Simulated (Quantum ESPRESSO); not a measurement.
# Angle-resolved view of monolayer T-SnS2, part 3 of 5

Aim: the bands that angle-resolved photoemission would see on monolayer T-SnS2, and the vacuum level.

Quantum ESPRESSO 7.5; DFT, PBEsol, plane waves, ultrasoft GBRV pseudopotentials, scalar-relativistic (the session's first sound run).

So far, gap on the k-mesh (eV): step 2 (relaxation) 1.54; step 3 (self-consistent run) 1.54.

**5. Bands by layer**

The bands are solved at chosen points on the fixed potential, and their plane-wave coefficients give each state's share by layer.

bands.in

```
&control
  calculation = 'bands'
  prefix = 'pes'
  outdir = './tmp'
  pseudo_dir = './pp'
  verbosity = 'high'
/
&system
  ibrav = 0
  nat = 3
  ntyp = 2
  ecutwfc = 40.0
  ecutrho = 200.0
  occupations = 'smearing'
  nbnd = 21
  smearing = 'fd'
  degauss = 0.00147
/
&electrons
  conv_thr = 1.8e-08
  mixing_beta = 0.3
  electron_maxstep = 120
  mixing_mode = 'local-TF'
  diago_full_acc = .true.
/
ATOMIC_SPECIES
S 32.0600 s_pbesol_v1.4.uspp.F.UPF
Sn 118.7100 sn_pbesol_v1.4.uspp.F.UPF
CELL_PARAMETERS angstrom
 3.638999790 0.000000000 0.000000000
 -1.819499890 3.151464790 0.000000000
 0.000000000 0.000000000 17.933998960
ATOMIC_POSITIONS crystal
S 0.333333330 0.666666670 0.582061750
Sn 0.000000000 0.000000000 0.500000000
S 0.666666670 0.333333330 0.417938250
K_POINTS crystal
48
 0.33333333 0.33333333 0.00000000 1
 0.31666667 0.31666667 0.00000000 1
 0.30000000 0.30000000 0.00000000 1
 0.28333333 0.28333333 0.00000000 1
 0.26666667 0.26666667 0.00000000 1
 0.25000000 0.25000000 0.00000000 1
 ! [... 40 more points ...]
 0.36666667 0.26666667 0.00000000 1
 0.35000000 0.30000000 0.00000000 1
```

The run is started by

```bash
$ OMP_NUM_THREADS=1 mpirun -n 4 pw.x -nk 4 -in bands.in > bands.out
```

Output:

```text
[banner, memory and clock lines left out]
Program PWSCF v.7.5 starts

          URL

     Atomic positions and unit cell read from directory:
     ./tmp/pes.save/

     Message from routine setup:
     using ibrav=0 with symmetry is DISCOURAGED, use correct ibrav instead

     G-vector sticks info

     bravais-lattice index     =            0
     lattice parameter (alat)  =       6.8767  a.u.
     unit-cell volume          =    1387.9321 (a.u.)^3
     number of atoms/cell      =            3
     number of atomic types    =            2
     number of electrons       =        26.00
     number of Kohn-Sham states=           21
     kinetic-energy cutoff     =      40.0000  Ry
     charge density cutoff     =     200.0000  Ry
     Exchange-correlation= SLA  PW   PSX  PSC
                           (   1   4  10   8   0   0   0)

     celldm(1)=   6.876713  celldm(2)=   0.000000  celldm(3)=   0.000000
     celldm(4)=   0.000000  celldm(5)=   0.000000  celldm(6)=   0.000000

     crystal axes: (cart. coord. in units of alat)
               a(1) = (   1.000000   0.000000   0.000000 )
               a(2) = (  -0.500000   0.866025   0.000000 )
               a(3) = (   0.000000   0.000000   4.928277 )

     reciprocal axes: (cart. coord. in units 2 pi/alat)
               b(1) = (  1.000000  0.577351 -0.000000 )
               b(2) = (  0.000000  1.154701  0.000000 )
               b(3) = (  0.000000 -0.000000  0.202911 )

     PseudoPot. # 1 for S  read from file:
     ./pp/s_pbesol_v1.4.uspp.F.UPF
     Pseudo is Ultrasoft + core correction, Zval =  6.0
     Generated by new atomic code, or converted to UPF format
     Using radial grid of  907 points,  6 beta functions with:
                l(1) =   0
                l(2) =   0
                l(3) =   1
                l(4) =   1
                l(5) =   2
                l(6) =   2
     Q(r) pseudized with  8 coefficients,  rinner =    1.300   1.300   1.300
                                                       1.300   1.300

     PseudoPot. # 2 for Sn read from file:
     ./pp/sn_pbesol_v1.4.uspp.F.UPF
     Pseudo is Ultrasoft + core correction, Zval = 14.0
     Generated by new atomic code, or converted to UPF format
     Using radial grid of  891 points,  6 beta functions with:
                l(1) =   0
                l(2) =   0
                l(3) =   1
                l(4) =   1
                l(5) =   2
                l(6) =   2
     Q(r) pseudized with  8 coefficients,  rinner =    1.350   1.350   1.350
                                                       1.350   1.350

     atomic species   valence    mass     pseudopotential
     S                 6.00    32.06000     S ( 1.00)
     Sn               14.00   118.71000     Sn( 1.00)

     12 Sym. Ops., with inversion, found

                                    s                        frac. trans.

      isym =  1     identity

 cryst.   s( 1) = (     1          0          0      )
                  (     0          1          0      )
                  (     0          0          1      )

 cart.    s( 1) = (  1.0000000 -0.0000000  0.0000000 )
                  (  0.0000000  1.0000000  0.0000000 )
                  (  0.0000000  0.0000000  1.0000000 )

      isym =  2     180 deg rotation - cart. axis [1,0,0]

 cryst.   s( 2) = (     1          0          0      )
                  (    -1         -1          0      )
                  (     0          0         -1      )

 cart.    s( 2) = (  1.0000000 -0.0000000  0.0000000 )
                  (  0.0000000 -1.0000000  0.0000000 )
                  (  0.0000000  0.0000000 -1.0000000 )

      isym =  3     120 deg rotation - cryst. axis [0,0,1]

 cryst.   s( 3) = (     0          1          0      )
                  (    -1         -1          0      )
                  (     0          0          1      )

 cart.    s( 3) = ( -0.5000000 -0.8660258  0.0000000 )
                  (  0.8660250 -0.5000000  0.0000000 )
                  (  0.0000000  0.0000000  1.0000000 )

      isym =  4     120 deg rotation - cryst. axis [0,0,-1]

 cryst.   s( 4) = (    -1         -1          0      )
                  (     1          0          0      )
                  (     0          0          1      )

 cart.    s( 4) = ( -0.5000000  0.8660258  0.0000000 )
                  ( -0.8660250 -0.5000000  0.0000000 )
                  (  0.0000000  0.0000000  1.0000000 )

      isym =  5     180 deg rotation - cryst. axis [0,1,0]

 cryst.   s( 5) = (    -1         -1          0      )
[...]
cart.    s( 5) = ( -0.5000000 -0.8660258  0.0000000 )
[...]
isym =  6     180 deg rotation - cryst. axis [1,1,0]

 cryst.   s( 6) = (     0          1          0      )
[...]
cart.    s( 6) = ( -0.5000000  0.8660258  0.0000000 )
[...]
isym =  7     inversion

 cryst.   s( 7) = (    -1          0          0      )
[...]
cart.    s( 7) = ( -1.0000000  0.0000000  0.0000000 )
[...]
isym =  8     inv. 180 deg rotation - cart. axis [1,0,0]

 cryst.   s( 8) = (    -1          0          0      )
[...]
cart.    s( 8) = ( -1.0000000  0.0000000  0.0000000 )
[...]
isym =  9     inv. 120 deg rotation - cryst. axis [0,0,1]

 cryst.   s( 9) = (     0         -1          0      )
[...]
cart.    s( 9) = (  0.5000000  0.8660258  0.0000000 )
[...]
isym = 10     inv. 120 deg rotation - cryst. axis [0,0,-1]

 cryst.   s(10) = (     1          1          0      )
[...]
cart.    s(10) = (  0.5000000 -0.8660258  0.0000000 )
[...]
isym = 11     inv. 180 deg rotation - cryst. axis [0,1,0]

 cryst.   s(11) = (     1          1          0      )
                  (     0         -1          0      )
                  (     0          0          1      )

 cart.    s(11) = (  0.5000000  0.8660258  0.0000000 )
                  (  0.8660250 -0.5000000  0.0000000 )
                  (  0.0000000  0.0000000  1.0000000 )

      isym = 12     inv. 180 deg rotation - cryst. axis [1,1,0]

 cryst.   s(12) = (     0         -1          0      )
                  (    -1          0          0      )
                  (     0          0          1      )

 cart.    s(12) = (  0.5000000 -0.8660258  0.0000000 )
                  ( -0.8660250 -0.5000000  0.0000000 )
                  (  0.0000000  0.0000000  1.0000000 )

   Cartesian axes

     site n.     atom                  positions (alat units)
         1        S      tau(   1) = (  -0.0000000   0.5773500   2.8685615  )
[...]
k(   10) = (   0.1833333   0.3175428   0.0000000), wk =   0.0416667
        k(   11) = (   0.1666667   0.2886753   0.0000000), wk =   0.0416667
        k(   12) = (   0.1500000   0.2598077   0.0000000), wk =   0.0416667
        k(   13) = (   0.1333333   0.2309402   0.0000000), wk =   0.0416667
        k(   14) = (   0.1166667   0.2020727   0.0000000), wk =   0.0416667
        k(   15) = (   0.1000000   0.1732052   0.0000000), wk =   0.0416667
        k(   16) = (   0.0833333   0.1443376   0.0000000), wk =   0.0416667
[...]
cryst. coord.
[...]
k(   41) = (   0.4666667   0.0666667   0.0000000), wk =   0.0416667
        k(   42) = (   0.4500000   0.1000000   0.0000000), wk =   0.0416667
        k(   43) = (   0.4333333   0.1333333   0.0000000), wk =   0.0416667
        k(   44) = (   0.4166667   0.1666667   0.0000000), wk =   0.0416667
        k(   45) = (   0.4000000   0.2000000   0.0000000), wk =   0.0416667
        k(   46) = (   0.3833333   0.2333333   0.0000000), wk =   0.0416667
        k(   47) = (   0.3666667   0.2666667   0.0000000), wk =   0.0416667
        k(   48) = (   0.3500000   0.3000000   0.0000000), wk =   0.0416667

     Dense  grid:    66345 G-vectors     FFT dimensions: (  32,  32, 160)

     Smooth grid:    47399 G-vectors     FFT dimensions: (  27,  27, 144)

     Dynamical RAM for                 wfc:       1.90 MB

     Dynamical RAM for     wfc (w. buffer):       1.90 MB

     Dynamical RAM for           str. fact:       2.02 MB

     Dynamical RAM for           local pot:       0.00 MB

     Dynamical RAM for          nlocal pot:       4.89 MB

     Dynamical RAM for                qrad:       2.27 MB

     Dynamical RAM for          rho,v,vnew:       6.79 MB

     Dynamical RAM for           G-vectors:       4.16 MB

     Dynamical RAM for          h,s,v(r/c):       0.08 MB

     Dynamical RAM for          <psi|beta>:       0.02 MB

     Dynamical RAM for                 psi:       3.80 MB

     Dynamical RAM for                hpsi:       3.80 MB

     Dynamical RAM for                spsi:       3.80 MB

     Dynamical RAM for      wfcinit/wfcrot:       3.81 MB

     Dynamical RAM for           addusdens:      48.34 MB

     The potential is recalculated from file :
     ./tmp/pes.save/charge-density

     negative rho (up, down):  4.379E-05 0.000E+00
     Starting wfcs are   17 randomized atomic wfcs +    4 random wfcs

     Band Structure Calculation
     Davidson diagonalization with overlap

     Computing kpt #:     1  of    12 on this pool

     Computing kpt #:     2  of    12 on this pool

     Computing kpt #:     3  of    12 on this pool

     Computing kpt #:     4  of    12 on this pool

     Computing kpt #:     5  of    12 on this pool

     Computing kpt #:     6  of    12 on this pool

     Computing kpt #:     7  of    12 on this pool

     Computing kpt #:     8  of    12 on this pool

     Computing kpt #:     9  of    12 on this pool

     Computing kpt #:    10  of    12 on this pool

     Computing kpt #:    11  of    12 on this pool

     Computing kpt #:    12  of    12 on this pool

     ethr =  6.92E-11,  avg # of iterations = 65.3

     End of band structure calculation

          k = 0.3333 0.5774 0.0000 (  5907 PWs)   bands (ev):

   -23.1865 -23.1865 -23.0891 -23.0891 -23.0616 -13.5598 -13.5598  -9.4973
    -6.1243  -6.1243  -5.7092  -3.1260  -3.1260   0.2619   3.6876   3.6876
     5.1573   6.0993   6.7305   6.7305   7.0258

          k = 0.3167 0.5485 0.0000 (  5923 PWs)   bands (ev):

   -23.1938 -23.1790 -23.0937 -23.0852 -23.0612 -13.6445 -13.4933  -9.4823
    -6.1896  -6.0986  -5.6286  -3.2040  -3.0502   0.2608   3.6106   3.7558
     5.1164   6.0157   6.5634   6.8872   7.0471

          k = 0.3000 0.5196 0.0000 (  5935 PWs)   bands (ev):

   -23.2001 -23.1721 -23.0979 -23.0831 -23.0597 -13.7566 -13.4385  -9.4336
    -6.2936  -6.0402  -5.4607  -3.2887  -2.9729   0.2623   3.5146   3.8280
     5.0177   5.8775   6.3495   6.9356   7.0907

          k = 0.2833 0.4907 0.0000 (  5947 PWs)   bands (ev):

   -23.2052 -23.1658 -23.1015 -23.0827 -23.0577 -13.8937 -13.3990  -9.3482
    -6.3749  -5.9570  -5.2623  -3.3732  -2.8999   0.2709   3.4144   3.8942
     4.8887   5.7484   6.0998   6.8461   7.1201

          k = 0.2667 0.4619 0.0000 (  5941 PWs)   bands (ev):

   -23.2089 -23.1601 -23.1046 -23.0835 -23.0558 -14.0518 -13.3775  -9.2268
    -6.4147  -5.8573  -5.0495  -3.4491  -2.8366   0.2878   3.3234   3.9445
     4.7460   5.6448   5.8326   6.6729   7.0713

          k = 0.2500 0.4330 0.0000 (  5947 PWs)   bands (ev):

   -23.2112 -23.1551 -23.1070 -23.0849 -23.0547 -14.2253 -13.3758  -9.0728
    -6.4059  -5.7491  -4.8290  -3.5066  -2.7874   0.3122   3.2513   3.9691
     4.5987   5.5672   5.5716   6.4640   6.8990

          k = 0.2333 0.4041 0.0000 (  5951 PWs)   bands (ev):

   -23.2120 -23.1509 -23.1087 -23.0867 -23.0549 -14.4083 -13.3943  -8.8919
    -6.3458  -5.6398  -4.6055  -3.5365  -2.7552   0.3427   3.2032   3.9595
     4.4507   5.3218   5.5283   6.2477   6.6495

          k = 0.2167 0.3753 0.0000 (  5935 PWs)   bands (ev):

   -23.2113 -23.1475 -23.1097 -23.0885 -23.0564 -14.5955 -13.4317  -8.6913
    -6.2344  -5.5343  -4.3832  -3.5310  -2.7415   0.3782   3.1783   3.9096
     4.3018   5.1141   5.5087   6.0422   6.3770

          k = 0.2000 0.3464 0.0000 (  5949 PWs)   bands (ev):

[...]
4.1522   4.9591   5.4862   5.8788   6.1070

          k = 0.1833 0.3175 0.0000 (  5943 PWs)   bands (ev):

[...]
4.0102   4.8627   5.3940   5.8246   5.8513

          k = 0.1667 0.2887 0.0000 (  5929 PWs)   bands (ev):

[...]
3.8957   4.8155   5.2256   5.6198   5.8805

          k = 0.1500 0.2598 0.0000 (  5923 PWs)   bands (ev):

[...]
3.8247   4.7872   5.0334   5.4335   5.9487

          k = 0.1333 0.2309 0.0000 (  5905 PWs)   bands (ev):

[...]
3.7852   4.7201   4.8412   5.3388   5.8468

          k = 0.1167 0.2021 0.0000 (  5899 PWs)   bands (ev):

[...]
3.7405   4.5828   4.6578   5.3656   5.6756

          k = 0.1000 0.1732 0.0000 (  5895 PWs)   bands (ev):

[...]
3.6529   4.4244   4.4876   5.4807   5.5057

          k = 0.0833 0.1443 0.0000 (  5865 PWs)   bands (ev):

[...]
3.5098   4.2969   4.3335   5.3483   5.6475

[...]
k = 0.4667 0.3464 0.0000 (  5954 PWs)   bands (ev):

[...]
3.9264   4.1039   7.1451   7.2786   7.6406

          k = 0.4500 0.3753 0.0000 (  5945 PWs)   bands (ev):

[...]
3.9793   4.0012   7.1732   7.2892   7.7397

          k = 0.4333 0.4041 0.0000 (  5937 PWs)   bands (ev):

[...]
4.0656   4.1716   7.2026   7.2815   7.8042

          k = 0.4167 0.4330 0.0000 (  5933 PWs)   bands (ev):

[...]
4.2062   4.4321   7.2217   7.2376   7.6804

          k = 0.4000 0.4619 0.0000 (  5933 PWs)   bands (ev):

   -23.2186 -23.1537 -23.1121 -23.0695 -23.0585 -13.8634 -13.4536  -9.3748
    -6.5628  -5.7895  -5.0266  -3.2604  -2.9466   0.0678   3.5614   3.6512
     4.4227   4.7611   7.1425   7.2164   7.4601

          k = 0.3833 0.4907 0.0000 (  5927 PWs)   bands (ev):

   -23.2106 -23.1618 -23.1064 -23.0743 -23.0595 -13.7894 -13.4538  -9.4148
    -6.4407  -5.9434  -5.2302  -3.2705  -2.9699   0.1743   3.6076   3.6836
     4.6909   5.1485   6.9984   7.1727   7.2225

          k = 0.3667 0.5196 0.0000 (  5935 PWs)   bands (ev):

   -23.2025 -23.1702 -23.1004 -23.0793 -23.0605 -13.7117 -13.4682  -9.4543
    -6.3090  -6.0508  -5.4397  -3.2447  -3.0073   0.2330   3.6038   3.7344
     4.9403   5.5662   6.8302   7.0086   7.1193

          k = 0.3500 0.5485 0.0000 (  5921 PWs)   bands (ev):

   -23.1943 -23.1785 -23.0944 -23.0843 -23.0613 -13.6339 -13.5020  -9.4850
    -6.1840  -6.1102  -5.6231  -3.1935  -3.0596   0.2571   3.6336   3.7323
     5.1048   5.9424   6.6956   6.8625   7.0530

     XML data file, pseudopotentials, collected wavefunctions

                                        0.00s GPU  (     739 calls)
```

The job ended after 22 s (4 MPI ranks of AMD EPYC 7R13 (Zen 3), shared host; 85 s of CPU time).

A(k,E), total over k along the path and E. Zero: valence-band maximum.

Values in eV⁻¹, 12 rows by 16 columns, each cell a mean:
```
0.42 0.68 0.79 1.21 1.51 1.44 1.60 1.53 1.22 0.78 0.69 0.58 0.53 0.84 0.58 0.39
0.08 0.09 0.10 0.15 0.34 0.85 0.71 0.83 0.76 0.42 0.35 0.51 0.58 0.22 0.08 0.08
0.52 0.56 0.64 0.72 0.76 0.75 0.65 0.70 0.76 0.49 0.13 0.09 0.09 0.10 0.27 0.50
0.35 0.31 0.23 0.17 0.14 0.24 0.60 0.39 0.18 0.42 0.74 0.63 0.48 0.70 0.59 0.36
0.09 0.10 0.10 0.11 0.13 0.19 0.26 0.23 0.18 0.16 0.18 0.33 0.47 0.22 0.10 0.09
0.76 0.79 0.82 0.99 1.46 1.82 2.61 2.13 1.26 1.19 1.28 1.31 1.30 1.17 0.84 0.76
0.93 0.91 1.12 1.45 1.33 2.07 1.39 1.85 2.17 1.54 0.73 0.56 0.56 0.64 0.88 0.93
0.28 0.76 0.82 0.89 1.33 0.29 0.13 0.16 0.70 0.91 1.35 1.46 1.46 1.30 0.79 0.29
1.93 1.31 1.27 0.92 0.18 0.08 0.07 0.08 0.12 0.60 0.66 0.27 0.21 0.44 1.11 1.92
0.41 0.54 0.31 0.16 0.30 0.48 0.51 0.50 0.40 0.20 0.32 0.71 0.76 0.76 0.69 0.42
0.09 0.12 0.37 0.72 0.57 0.38 0.33 0.35 0.46 0.68 0.58 0.17 0.13 0.12 0.10 0.09
0.65 0.72 0.49 0.09 0.04 0.04 0.04 0.04 0.04 0.06 0.28 0.70 0.72 0.72 0.69 0.64
```
Columns: k along the path (Å⁻¹) from 0 to 2.72; rows upwards: E (eV) from -7.17 to 5.86.

A(k,E), top over k along the path and E. Zero: valence-band maximum.

Ten even steps from '0' (0.01 eV⁻¹) to '9' (1.30 eV⁻¹), each cell a mean:
```
112222342223332321000111012111
000000013321112112222111110000
000000000120001210000111000000
000000000002221000000000000000
000011122210001110000000000000
222221110012221112200000001222
000000000000000000022100121000
000000000000000000000122100000
000000000000000000000000000000
000000001123433222211111000000
333333456668996433445555543333
333334554476567863211111123333
000123212421012335421111000000
000221124100000121345544322000
122112341000000012100111122221
432223200000000001210000001234
333221000000000000012100001233
000000000000000000000122221000
000000012222222221100000000000
000001110000000000110000000000
000110000000000000001100000000
111000000000000000000011111111
```
Columns: k along the path (Å⁻¹) from 0 to 2.72; rows upwards: E (eV) from -7.17 to 5.86.

A(k,E), middle over k along the path and E. Zero: valence-band maximum.

Ten even steps from '_' (0.01 eV⁻¹) to '@' (0.74 eV⁻¹), each cell a mean:
```
::--==++++**####++++%%@@@@@@%%%%++::..............::----::::
________......--++**++++++++++--::----::::::........________
________________..::--......----::....__........____________
____________________..------....____________________________
______......::------::........::::..________________________
::::::--::::::......::------::..::----..____________..::::::
________________________..__________..----::..__..::::______
________________________________________..::----::__________
____________________________________________________________
____________________....::......____________________________
....::::::::::::------++++++--::..::::::::::::::::::::::....
::::::......::::::--**++--==****==::....................::::
________..::....::==::______::----====::........____________
______..::....::++..__________..::..::==++****++==--::______
__..::::::==++++..______________..--..__........::----::..__
============--____________________..--..__________..::--====
++====----..__________________________::--::..____....--==++
__________________..............__________::::::::::....____
____________..--======--------====--::______________________
________..--==::__________________..----..__________________
____..--==::__________________________..====::........______
++++++::__________________________________::==========++++++
```
Columns: k along the path (Å⁻¹) from 0 to 2.72; rows upwards: E (eV) from -7.17 to 5.86.

Peaks of A(k,E) at the labelled points: for each region the eleven nearest the zero at most, each over 6 % of that point's highest, and the highest may be left out; weight and spread sum the levels within three half widths or 0.3 eV, so near peaks share levels. Peaks of the spectral function, the first 40 of 53 rows:

| point | weight on | E (eV) | A (1/eV) | weight near the peak | rms spread of levels (eV) |
| --- | --- | --- | --- | --- | --- |
| K | total | -7.05 | 1.609 | 1 | 0 |
| K | total | -3.67 | 3.505 | 3 | 0.196 |
| K | total | -3.31 | 2.261 | 3 | 0.196 |
| K | total | -0.69 | 3.216 | 2 | 0 |
| K | total | 2.71 | 1.615 | 1 | 0 |
| K | top | -7.05 | 0.228 | 0.14 | 0 |
| K | top | -3.67 | 0.945 | 0.851 | 0.201 |
| K | top | -3.31 | 0.687 | 0.851 | 0.201 |
| K | top | -0.69 | 1.076 | 0.67 | 0 |
| K | top | 2.71 | 0.552 | 0.343 | 0 |
| K | middle | -7.05 | 0.615 | 0.385 | 0 |
| K | middle | -3.69 | 0.807 | 0.553 | 0.129 |
| K | middle | -0.69 | 0.395 | 0.244 | 0 |
| K | middle | 2.71 | 0.333 | 0.206 | 0 |
| Γ | total | -4.97 | 1.611 | 1 | 0 |
| Γ | total | -0.85 | 2.462 | 3 | 0.195 |
| Γ | total | -0.47 | 4.151 | 5 | 0.302 |
| Γ | total | -0.11 | 3.97 | 4 | 0.198 |
| Γ | total | 2.49 | 1.692 | 1 | 0 |
| Γ | total | 3.77 | 1.711 | 1 | 0 |
| Γ | total | 5.41 | 3.341 | 2 | 0 |
| Γ | top | -4.97 | 0.502 | 0.312 | 0 |
| Γ | top | -0.47 | 1.464 | 1.788 | 0.3 |
| Γ | top | -0.11 | 1.478 | 1.458 | 0.198 |
| Γ | top | 2.49 | 0.425 | 0.248 | 0 |
| Γ | top | 3.77 | 0.443 | 0.259 | 0 |
| Γ | top | 5.41 | 0.695 | 0.407 | 0 |
| Γ | middle | -4.97 | 0.496 | 0.31 | 0 |
| Γ | middle | -0.87 | 0.372 | 0.44 | 0.2 |
| Γ | middle | -0.49 | 0.555 | 0.63 | 0.303 |
| Γ | middle | -0.13 | 0.418 | 0.466 | 0.195 |
| Γ | middle | 2.49 | 0.413 | 0.246 | 0 |
| Γ | middle | 3.77 | 0.396 | 0.229 | 0 |
| Γ | middle | 5.41 | 1.357 | 0.846 | 0 |
| M | total | -6.83 | 1.614 | 1 | 0 |
| M | total | -4.49 | 1.637 | 1 | 0 |
| M | total | -2.21 | 2.578 | 2 | 0.103 |
| M | total | -0.49 | 2.291 | 2 | 0.135 |
| M | total | -0.33 | 2.286 | 2 | 0.135 |
| M | total | 1.53 | 1.647 | 1 | 0 |

[end of part 3 of 5]

[Logs are printed without paths, hosts, clocks, repeated set-up lines and the standing remarks that a program may print on its own settings, such as how far it seeks lower states.]

[Hosts, paths, dates, database ids (printed as entryN), source tags and the programs' standing remarks are cut or masked in the printed files.]

[Maps of the electrostatic potential energy from the unnamed code leave out the sawtooth potential of an applied field or a dipole correction, so their vacuum need not be flat; work functions include it.]
